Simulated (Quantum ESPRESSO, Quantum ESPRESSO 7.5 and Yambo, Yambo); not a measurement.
## A GW chain in Yambo: MoS2 (2H monolayer)

How does a plane-wave GW calculation on MoS2 (2H monolayer) run from the first input to the gap?

Main program and level: Quantum ESPRESSO 7.5 and Yambo 5.3.0; PBE and many-body steps on it, plane waves.

**Experimental background.**

- Gap 2.5 eV: fundamental (single-particle) direct gap, lower bound from photocurrent onset; photocurrent spectroscopy; 77 K; monolayer (suspended monolayer device) (“Probing excitonic states in suspended two-dimensional semiconductors by photocurrent spectroscopy”, 2014, pmc:4198869).

- Gap 2.75 eV: quasiparticle (electronic) gap from STS, without graphene; scanning tunnelling spectroscopy; 77 K; monolayer (“Slow cooling and efficient extraction of C-exciton hot carriers in MoS2 monolayer”, 2017, pmc:5227064).

- Gap 1.87 eV: optical (excitonic) direct gap, PL peak; photoluminescence; 300 K; monolayer (exfoliated single layer on SiO2/Si) (“Strong interlayer coupling in van der Waals heterostructures built from single-layer chalcogenides”, 2014, arxiv:1403.3754).

- Gap 1.832 eV: direct optical gap from PL peak (exciton emission); photoluminescence; monolayer (as-grown CVD monolayer on SiO2/Si) on SiO2/Si (“Spectral functions of CVD grown MoS2 monolayers after chemical transfer onto Au surface”, 2020, arxiv:2008.02548).

- Gap 2.4 eV: quasiparticle gap of monolayer from STS; scanning tunnelling spectroscopy; monolayer (CVD-grown on highly oriented pyrolytic graphite, n-type, UHV) on HOPG (“Nanoscale redox mapping at the MoS2-liquid interface”, 2021, pmc:7910562).

This is a selection; 32 further reports are not listed.

## Step 1: Starting point

The cell holds 3 atoms: 1 Mo and 2 S. Cell: a = 3.185 Å, b = 3.185 Å, c = 16.000 Å, α = 90.0°, β = 90.0°, γ = 120.0°. Vacuum lies along c.

The structure was relaxed with PBE. The runs that relaxed it are not among those shown.

## Step 2: Ground state

This step: Quantum ESPRESSO 7.5; DFT, PBE, plane waves, norm-conserving pseudopotentials.

The ground-state density comes first.

Input file pw.in:

```
&control
  calculation = 'scf'
  prefix = 'x'
  outdir = 'o'
  pseudo_dir = 'pseudo'
/
&system
  ibrav = 0
  nat = 3
  ntyp = 2
  ecutwfc = 72.0
  nbnd = 18
  force_symmorphic = .true.
/
&electrons
  conv_thr = 1e-10
  electron_maxstep = 80
  mixing_beta = 0.5
/
ATOMIC_SPECIES
  Mo 95.95 Mo.upf
  S 32.06 S.upf
CELL_PARAMETERS angstrom
  3.1851812601 -0.0000000000 0.0000000000
  -1.5925906300 2.7584478869 0.0000000000
  0.0000000000 0.0000000000 16.0000000000
ATOMIC_POSITIONS crystal
  Mo 0.3333333333 0.6666666667 0.5000000000
  S 0.6666666667 0.3333333333 0.5976880399
  S 0.6666666667 0.3333333333 0.4023119601
K_POINTS automatic
  12 12 1 0 0 0
```

Command:

```console
$ OMP_NUM_THREADS=1 mpirun -n 4 pw.x -nk 4 -in pw.in > pw.out
```

Log:

```text
Program PWSCF v.7.5 starts

     This program is part of the open-source Quantum ESPRESSO suite
     for quantum simulation of materials; please cite
         "P. Giannozzi et al., J. Phys.:Condens. Matter 21 395502 (2009);
         "P. Giannozzi et al., J. Phys.:Condens. Matter 29 465901 (2017);
         "P. Giannozzi et al., J. Chem. Phys. 152 154105 (2020);
     in publications or presentations arising from this work. More details at
     Message from routine setup:
     using ibrav=0 with symmetry is DISCOURAGED, use correct ibrav instead

     G-vector sticks info

     bravais-lattice index     =            0
     lattice parameter (alat)  =       6.0191  a.u.
     unit-cell volume          =     948.6708 (a.u.)^3
     number of atoms/cell      =            3
     number of atomic types    =            2
     number of electrons       =        26.00
     number of Kohn-Sham states=           18
     kinetic-energy cutoff     =      72.0000  Ry
     charge density cutoff     =     288.0000  Ry
     scf convergence threshold =      1.0E-10
     mixing beta               =       0.5000
     number of iterations used =            8  plain     mixing
     Exchange-correlation= PBE
                           (   1   4   3   4   0   0   0)

     celldm(1)=   6.019120  celldm(2)=   0.000000  celldm(3)=   0.000000
     celldm(4)=   0.000000  celldm(5)=   0.000000  celldm(6)=   0.000000

     crystal axes: (cart. coord. in units of alat)
               a(1) = (   1.000000  -0.000000   0.000000 )
               a(2) = (  -0.500000   0.866025   0.000000 )
               a(3) = (   0.000000   0.000000   5.023262 )

     reciprocal axes: (cart. coord. in units 2 pi/alat)
               b(1) = (  1.000000  0.577350 -0.000000 )
               b(2) = (  0.000000  1.154701 -0.000000 )
               b(3) = ( -0.000000 -0.000000  0.199074 )
     Pseudo is Norm-conserving + core correction, Zval = 14.0
     Generated using ONCVPSP code by D. R. Hamann
     Using radial grid of 1640 points,  6 beta functions with:
     Pseudo is Norm-conserving + core correction, Zval =  6.0
     Generated using ONCVPSP code by D. R. Hamann
     Using radial grid of 1146 points,  6 beta functions with:
     Mo               14.00    95.95000     Mo( 1.00)
     S                 6.00    32.06000     S ( 1.00)

     12 Sym. Ops. (no inversion) found

   Cartesian axes

     site n.     atom                  positions (alat units)
         1        Mo     tau(   1) = (  -0.0000000   0.5773503   2.5116310  )
         2        S      tau(   2) = (   0.5000000   0.2886751   3.0023436  )
         3        S      tau(   3) = (   0.5000000   0.2886751   2.0209184  )

     number of k points=    19
                       cart. coord. in units 2pi/alat
        k(    1) = (   0.0000000   0.0000000   0.0000000), wk =   0.0138889
        k(    2) = (   0.0000000   0.0962250   0.0000000), wk =   0.0833333
        k(    3) = (   0.0000000   0.1924501   0.0000000), wk =   0.0833333
        k(    4) = (   0.0000000   0.2886751   0.0000000), wk =   0.0833333
        k(    5) = (   0.0000000   0.3849002   0.0000000), wk =   0.0833333
        k(    6) = (   0.0000000   0.4811252   0.0000000), wk =   0.0833333
        k(    7) = (   0.0000000  -0.5773503   0.0000000), wk =   0.0416667
        k(    8) = (   0.0833333   0.1443376   0.0000000), wk =   0.0833333
        k(    9) = (   0.0833333   0.2405626   0.0000000), wk =   0.1666667
        k(   10) = (   0.0833333   0.3367877   0.0000000), wk =   0.1666667
     [... 7 further rows ...]
        k(   18) = (   0.2500000   0.5292377   0.0000000), wk =   0.1666667
        k(   19) = (   0.3333333   0.5773503   0.0000000), wk =   0.0277778

     Dense  grid:    78259 G-vectors     FFT dimensions: (  36,  36, 180)

     Initial potential from superposition of free atoms

     starting charge      25.9985, renormalised to      26.0000
     Starting wfcs are   18 randomized atomic wfcs

     per-process dynamical memory:    69.1 Mb

     Self-consistent Calculation

     iteration #  1     ecut=    72.00 Ry     beta= 0.50

     total energy              =    -184.69532362 Ry
     estimated scf accuracy    <       0.45893731 Ry

     iteration #  2     ecut=    72.00 Ry     beta= 0.50

     total energy              =    -184.63331679 Ry
     estimated scf accuracy    <       1.83439071 Ry

     iteration #  3     ecut=    72.00 Ry     beta= 0.50

     total energy              =    -184.89605612 Ry
     estimated scf accuracy    <       0.02970279 Ry

     iteration #  4     ecut=    72.00 Ry     beta= 0.50

     total energy              =    -184.89933026 Ry
     estimated scf accuracy    <       0.00151683 Ry

     iteration #  5     ecut=    72.00 Ry     beta= 0.50

     total energy              =    -184.89966035 Ry
     estimated scf accuracy    <       0.00010849 Ry

     iteration #  6     ecut=    72.00 Ry     beta= 0.50

     total energy              =    -184.89967222 Ry
     estimated scf accuracy    <       0.00000450 Ry

     iteration #  7     ecut=    72.00 Ry     beta= 0.50

     total energy              =    -184.89967386 Ry
     estimated scf accuracy    <       0.00000309 Ry

     iteration #  8     ecut=    72.00 Ry     beta= 0.50

     total energy              =    -184.89967440 Ry
     estimated scf accuracy    <       0.00000019 Ry

     iteration #  9     ecut=    72.00 Ry     beta= 0.50

     total energy              =    -184.89967441 Ry
     estimated scf accuracy    <       0.00000007 Ry

     iteration # 10     ecut=    72.00 Ry     beta= 0.50

     total energy              =    -184.89967442 Ry
     estimated scf accuracy    <          5.3E-09 Ry

     iteration # 11     ecut=    72.00 Ry     beta= 0.50

     total energy              =    -184.89967442 Ry
     estimated scf accuracy    <          5.9E-10 Ry

     iteration # 12     ecut=    72.00 Ry     beta= 0.50

     End of self-consistent calculation

          k = 0.0000 0.0000 0.0000 (  9735 PWs)   bands (ev):

   -60.6249 -34.7609 -34.5546 -34.5546 -13.8097 -12.5096  -5.3276  -2.3417
    -2.3417  -1.4985  -1.2394  -1.2394   0.2653   3.0177   3.0177   3.2628
     3.2628   5.6114

          k = 0.0000 0.0962 0.0000 (  9746 PWs)   bands (ev):

   -60.6224 -34.7560 -34.5799 -34.5604 -13.7079 -12.4677  -5.2111  -2.5693
    -2.2352  -1.9914  -1.4018  -0.9033   0.2130   2.8848   2.9881   3.1480
     3.1959   5.7914

          k = 0.0000 0.1925 0.0000 (  9742 PWs)   bands (ev):

   -60.6157 -34.7425 -34.6483 -34.5760 -13.4186 -12.3487  -4.9178  -3.0919
    -2.6360  -1.9382  -1.7844  -0.8119  -0.0215   2.5605   2.8317   2.8806
     3.6046   6.2090

          k = 0.0000 0.2887 0.0000 (  9784 PWs)   bands (ev):

     [... further k-points ...]

     highest occupied, lowest unoccupied level (ev):     0.2653    1.9227

!    total energy              =    -184.89967442 Ry
     estimated scf accuracy    <          1.9E-11 Ry

     The total energy is the sum of the following terms:
     one-electron contribution =    -790.89426550 Ry
     hartree contribution      =     396.98528662 Ry
     xc contribution           =     -33.33664573 Ry
     ewald contribution        =     242.34595019 Ry

     convergence has been achieved in  12 iterations

     XML data file, charge density, pseudopotentials, collected wavefunctions

=------------------------------------------------------------------------------=
   JOB DONE.
=------------------------------------------------------------------------------=
```

The job ended after 16 s (4 MPI ranks of Arm Neoverse V2, shared host; peak memory 0.45 GiB; 63 s of CPU time).

Numbers from this step:

```
total energy               : -2515.6882 eV
gap                        : 1.657 eV
k of the valence top       : 0, 0, 0
k of the conduction bottom : 0.3333, 0.3333, 0
least direct gap           : 1.676 eV
```

The gap is indirect, with the least direct gap 0.018 eV higher.

## Step 3: Bands along the symmetry lines

Levels along a band path, at the cheap level, show where the edges lie and whether the meshes to come will hold them.

Input file pw.in:

```
&control
  calculation = 'bands'
  prefix = 'x'
  outdir = 'o'
  pseudo_dir = 'pseudo'
/
&system
  ibrav = 0
  nat = 3
  ntyp = 2
  ecutwfc = 72.0
  nbnd = 19
  force_symmorphic = .true.
/
&electrons
  conv_thr = 1e-9
  electron_maxstep = 80
  diago_full_acc = .true.
  diago_thr_init = 5e-6
/
ATOMIC_SPECIES
  Mo 95.95 Mo.upf
  S 32.06 S.upf
CELL_PARAMETERS angstrom
  3.1851812601 -0.0000000000 0.0000000000
  -1.5925906300 2.7584478869 0.0000000000
  0.0000000000 0.0000000000 16.0000000000
ATOMIC_POSITIONS crystal
  Mo 0.3333333333 0.6666666667 0.5000000000
  S 0.6666666667 0.3333333333 0.5976880399
  S 0.6666666667 0.3333333333 0.4023119601
K_POINTS crystal
  25
  0.00000000 0.00000000 0.00000000 1
  0.06250000 0.00000000 0.00000000 1
  0.12500000 0.00000000 0.00000000 1
  0.18750000 0.00000000 0.00000000 1
  0.25000000 0.00000000 0.00000000 1
  0.31250000 0.00000000 0.00000000 1
  0.37500000 0.00000000 0.00000000 1
  0.43750000 0.00000000 0.00000000 1
  0.50000000 0.00000000 0.00000000 1
  0.47916667 0.04166667 0.00000000 1
  0.45833333 0.08333333 0.00000000 1
  0.43750000 0.12500000 0.00000000 1
  0.41666666 0.16666666 0.00000000 1
  0.39583333 0.20833333 0.00000000 1
  0.37500000 0.25000000 0.00000000 1
  0.35416666 0.29166666 0.00000000 1
  0.33333333 0.33333333 0.00000000 1
  0.29166666 0.29166666 0.00000000 1
  0.25000000 0.25000000 0.00000000 1
  0.20833333 0.20833333 0.00000000 1
  0.16666666 0.16666666 0.00000000 1
  0.12500000 0.12500000 0.00000000 1
  0.08333333 0.08333333 0.00000000 1
  0.04166667 0.04166667 0.00000000 1
  0.00000000 0.00000000 0.00000000 1
```

Log:

```text
[banner, memory and clock lines left out]
Program PWSCF v.7.5 starts

     Atomic positions and unit cell read from directory:
     o/x.save/

     Message from routine setup:
     using ibrav=0 with symmetry is DISCOURAGED, use correct ibrav instead

     G-vector sticks info

     bravais-lattice index     =            0
     lattice parameter (alat)  =       6.0191  a.u.
     unit-cell volume          =     948.6708 (a.u.)^3
     number of atoms/cell      =            3
     number of atomic types    =            2
     number of electrons       =        26.00
     number of Kohn-Sham states=           19
     kinetic-energy cutoff     =      72.0000  Ry
     charge density cutoff     =     288.0000  Ry
     Exchange-correlation= PBE
                           (   1   4   3   4   0   0   0)

     celldm(1)=   6.019120  celldm(2)=   0.000000  celldm(3)=   0.000000
     celldm(4)=   0.000000  celldm(5)=   0.000000  celldm(6)=   0.000000

     crystal axes: (cart. coord. in units of alat)
               a(1) = (   1.000000  -0.000000   0.000000 )
               a(2) = (  -0.500000   0.866025   0.000000 )
               a(3) = (   0.000000   0.000000   5.023262 )

     reciprocal axes: (cart. coord. in units 2 pi/alat)
               b(1) = (  1.000000  0.577350 -0.000000 )
               b(2) = (  0.000000  1.154701 -0.000000 )
               b(3) = ( -0.000000 -0.000000  0.199074 )
     Pseudo is Norm-conserving + core correction, Zval = 14.0
     Generated using ONCVPSP code by D. R. Hamann
     Using radial grid of 1640 points,  6 beta functions with:
     Pseudo is Norm-conserving + core correction, Zval =  6.0
     Generated using ONCVPSP code by D. R. Hamann
     Using radial grid of 1146 points,  6 beta functions with:
     Mo               14.00    95.95000     Mo( 1.00)
     S                 6.00    32.06000     S ( 1.00)

     12 Sym. Ops. (no inversion) found

   Cartesian axes

     site n.     atom                  positions (alat units)
         1        Mo     tau(   1) = (  -0.0000000   0.5773503   2.5116310  )
         2        S      tau(   2) = (   0.5000000   0.2886751   3.0023436  )
         3        S      tau(   3) = (   0.5000000   0.2886751   2.0209184  )

     number of k points=    25
                       cart. coord. in units 2pi/alat
        k(    1) = (   0.0000000   0.0000000   0.0000000), wk =   0.0800000
        k(    2) = (   0.0625000   0.0360844   0.0000000), wk =   0.0800000
        k(    3) = (   0.1250000   0.0721688   0.0000000), wk =   0.0800000
[...]
[... 13 further rows ...]
        k(   24) = (   0.0416667   0.0721688   0.0000000), wk =   0.0800000
        k(   25) = (   0.0000000   0.0000000   0.0000000), wk =   0.0800000

     Dense  grid:    78259 G-vectors     FFT dimensions: (  36,  36, 180)

     The potential is recalculated from file :
     o/x.save/charge-density

     Starting wfcs are   18 randomized atomic wfcs +    1 random wfcs

     Band Structure Calculation

     End of band structure calculation

          k = 0.0000 0.0000 0.0000 (  9735 PWs)   bands (ev):

   -60.6250 -34.7610 -34.5547 -34.5547 -13.8097 -12.5096  -5.3277  -2.3418
    -2.3418  -1.4985  -1.2395  -1.2395   0.2653   3.0177   3.0177   3.2627
     3.2627   5.6114   6.0381

          k = 0.0625 0.0361 0.0000 (  9744 PWs)   bands (ev):

   -60.6236 -34.7582 -34.5690 -34.5580 -13.7522 -12.4859  -5.2611  -2.4736
[...]
3.1963   5.7183   6.1137

          k = 0.1250 0.0722 0.0000 (  9746 PWs)   bands (ev):

[...]
3.3858   5.9766   6.3355

[...]
k = 0.0417 0.0722 0.0000 (  9735 PWs)   bands (ev):

[...]
3.1734   5.7506   6.1388

          k = 0.0000 0.0000 0.0000 (  9735 PWs)   bands (ev):

   -60.6250 -34.7610 -34.5547 -34.5547 -13.8097 -12.5096  -5.3277  -2.3418
    -2.3418  -1.4985  -1.2395  -1.2395   0.2653   3.0177   3.0177   3.2627
     3.2627   5.6114   6.0381

     XML data file, pseudopotentials, collected wavefunctions
```

The job ended after 7.5 s (4 MPI ranks; peak memory 0.35 GiB; 29 s of CPU time).

This step gave:

```
gap                        : 1.657 eV
k of the valence top       : 0, 0, 0
k of the conduction bottom : 0.3333, 0.3333, 0
least direct gap           : 1.676 eV
```

The gap is 1.657 eV, as in the run before at this level.

The electronic bands at the labelled points (eV, zero at the top of the highest filled band):

```tsv
point	band 10	band 11	band 12	band 13	band 14	band 15	band 16	band 17
Γ	-1.76	-1.50	-1.50	0.00	2.75	2.75	3.00	3.00
halfway	-2.48	-1.79	-1.32	-0.72	2.17	2.35	2.89	3.76
M	-3.16	-1.86	-0.98	-0.63	2.23	2.74	3.86	4.29
halfway	-3.12	-2.35	-1.88	-0.32	2.12	3.02	3.49	4.37
K	-3.55	-2.86	-2.15	-0.02	1.66	3.06	3.53	4.84
halfway	-3.17	-1.97	-1.04	-0.78	1.93	2.47	2.66	4.15
Γ	-1.76	-1.50	-1.50	0.00	2.75	2.75	3.00	3.00
```

(Continued in part 2 of 3.)

[Paths, hosts, dates, memory and timing lines, banners, echoed tables and standing remarks are left out of the program output.]

[Logs are printed without paths, hosts, clocks, repeated set-up lines and the standing remarks that a program may print on its own settings, such as how far it seeks lower states.]

[Runs of the session that timed out or met a known fault of the program may be left out.]

[Hosts, paths, dates, database ids (printed as entryN), source tags and the programs' standing remarks are cut or masked in the printed files.]
